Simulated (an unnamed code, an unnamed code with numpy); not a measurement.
```xyz
12
Lattice="2.970 1.715 4.697 -2.970 1.715 4.697 0.000 -3.430 4.697" Properties=species:S:1:pos:R:3 pbc="T T T" subject="Band extrema and thermoelectric coefficients of TiO2" method="DFT PBEsol, scalar-relativistic, plane waves, PAW; PAW set soft_1" program="unnamed code and the unnamed code with numpy post-processing" settings_of_one_run="cutoff 600 eV, 6×6×6 k-mesh, fixed occupations, PAW set soft 1" cost="6 runs, 6.5 min in all on 4 threads of Arm Neoverse V1, shared host (the runs of this entry)" notes="Semilocal functionals usually give gaps that are too small, and light masses that are too light along with them. A zone-centre mode is imaginary: this structure is unstable and would distort." gap="2.531 eV, indirect" valence_band_maximum="L" conduction_band_minimum="Γ" hole_valleys="3" hole_masses_along_100_from_the_top_branch_down_m="" hole_masses_along_001_from_the_top_branch_down_m="3.48" seebeck_coefficient_at_300_k_n_type_1e19_cm_minus3_x_y_z="-455, -455, -453 µV/K" seebeck_coefficient_at_300_k_p_type_1e19_cm_minus3_x_y_z="593, 593, 581 µV/K"
Ti    0.000    0.000    3.420
Ti   -1.579   -0.912    6.394
Ti    1.579   -0.912    6.394
Ti    0.000    1.824    6.394
O     0.000   -1.724    7.524
O    -1.493    0.862    7.524
O     1.493    0.862    7.524
O     0.000    0.000    5.382
O     0.000    0.000   12.191
O    -1.345   -0.776   10.192
O     1.345   -0.776   10.192
O     0.000    1.553   10.192
```

[Launcher and loader lines and one remark on files are left out of these logs.]

[Logs are printed without paths, hosts, clocks, repeated set-up lines and the standing remarks that a program may print on its own settings, such as how far it seeks lower states.]

[Hosts, paths, dates, database ids (printed as entryN), source tags and the programs' standing remarks are cut or masked in the printed files.]
